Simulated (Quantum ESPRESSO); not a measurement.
# Calculated records

Some values are withheld and marked by numbers in brackets.

```cif
data_cdi2
_symmetry_space_group_name_H-M 'P 1'
_symmetry_Int_Tables_number 1
_cell_length_a 4.2440
_cell_length_b 4.2440
_cell_length_c 18.4185
_cell_angle_alpha 90.000
_cell_angle_beta 90.000
_cell_angle_gamma 120.000
_cell_volume 287.30
loop_
_atom_site_label
_atom_site_type_symbol
_atom_site_fract_x
_atom_site_fract_y
_atom_site_fract_z
_atom_site_occupancy
I1 I 0.33333 0.66667 0.59156 1
Cd2 Cd 0.00000 0.00000 0.50000 1
I3 I 0.66667 0.33333 0.40844 1
_calc_subject 'Monolayer T-CdI2: surface electronic structure'
_calc_method 'DFT, PBEsol, plane waves, ultrasoft GBRV pseudopotentials, scalar-relativistic'
_calc_program 'Quantum ESPRESSO 7.5'
_calc_settings_of_one_run 'cutoff 544.2 eV, 6×6×1 k-mesh, fd occupations, smearing width 0.02 eV, gbrv-pbesol-1.5, 21 bands, spectral half width 0.05 eV, supercell matrix ([1, 0, 0], [0, 1, 0], [0, 0, 1]), primitive lattice ([4.244, 0.0, 0.0], [-2.122, 3.67541, 0.0], [0.0, 0.0, 18.418528]) Å, weights of the smooth orbitals' plane-wave coefficients, renormalised'
_calc_notes 'Spin–orbit coupling is left out, which matters for the heavy atoms here. The affinity uses the Kohn–Sham gap, which is too small, so the true affinity is lower and the true ionisation potential usually higher.'
_calc_ionisation_potential '[2]'
_calc_electron_affinity_kohn_sham '[1]'
```

Q: Give the missing entries.

[1] electron affinity (Kohn–Sham) (CdI2): 3.86 eV. The valence top of monolayer T-CdI2 lies 6.34 eV below the vacuum and the lowest empty level 3.86 eV.
[2] ionisation potential (CdI2): 6.34 eV. The valence top of monolayer T-CdI2 lies 6.34 eV below the vacuum and the lowest empty level 3.86 eV.

Measured cost of this study's runs, whether or not they are used above (CdI2, 3 atoms, cutoff 544.2 eV), on shared hosts:

| program | run | level | k-mesh | hardware | wall time |
| --- | --- | --- | --- | --- | --- |
| Quantum ESPRESSO's pw.x | relaxation of atoms | PBEsol+D3(BJ) | 6×6×1 | 4 MPI ranks of Intel Xeon at 2.70GHz | 81 s |
| Quantum ESPRESSO's pw.x | SCF | PBEsol | 6×6×1 | 4 MPI ranks of Intel Xeon at 2.70GHz | 24 s |
| Quantum ESPRESSO's pp.x and average.x | post-processing | PBEsol | 6×6×1 | 1 thread of Intel Xeon at 2.70GHz | 4 s |
| Quantum ESPRESSO's pw.x | bands at fixed density | PBEsol | – | 4 MPI ranks of Intel Xeon at 2.70GHz | 43 s |

Each time is that of one step. Some steps read the files of earlier runs, which need not all be listed here.

[Logs are printed without paths, hosts, clocks, repeated set-up lines and the standing remarks that a program may print on its own settings, such as how far it seeks lower states.]

[Hosts, paths, dates, database ids (printed as entryN), source tags and the programs' standing remarks are cut or masked in the printed files.]

[Maps of the electrostatic potential energy from the unnamed code leave out the sawtooth potential of an applied field or a dipole correction, so their vacuum need not be flat; work functions include it.]
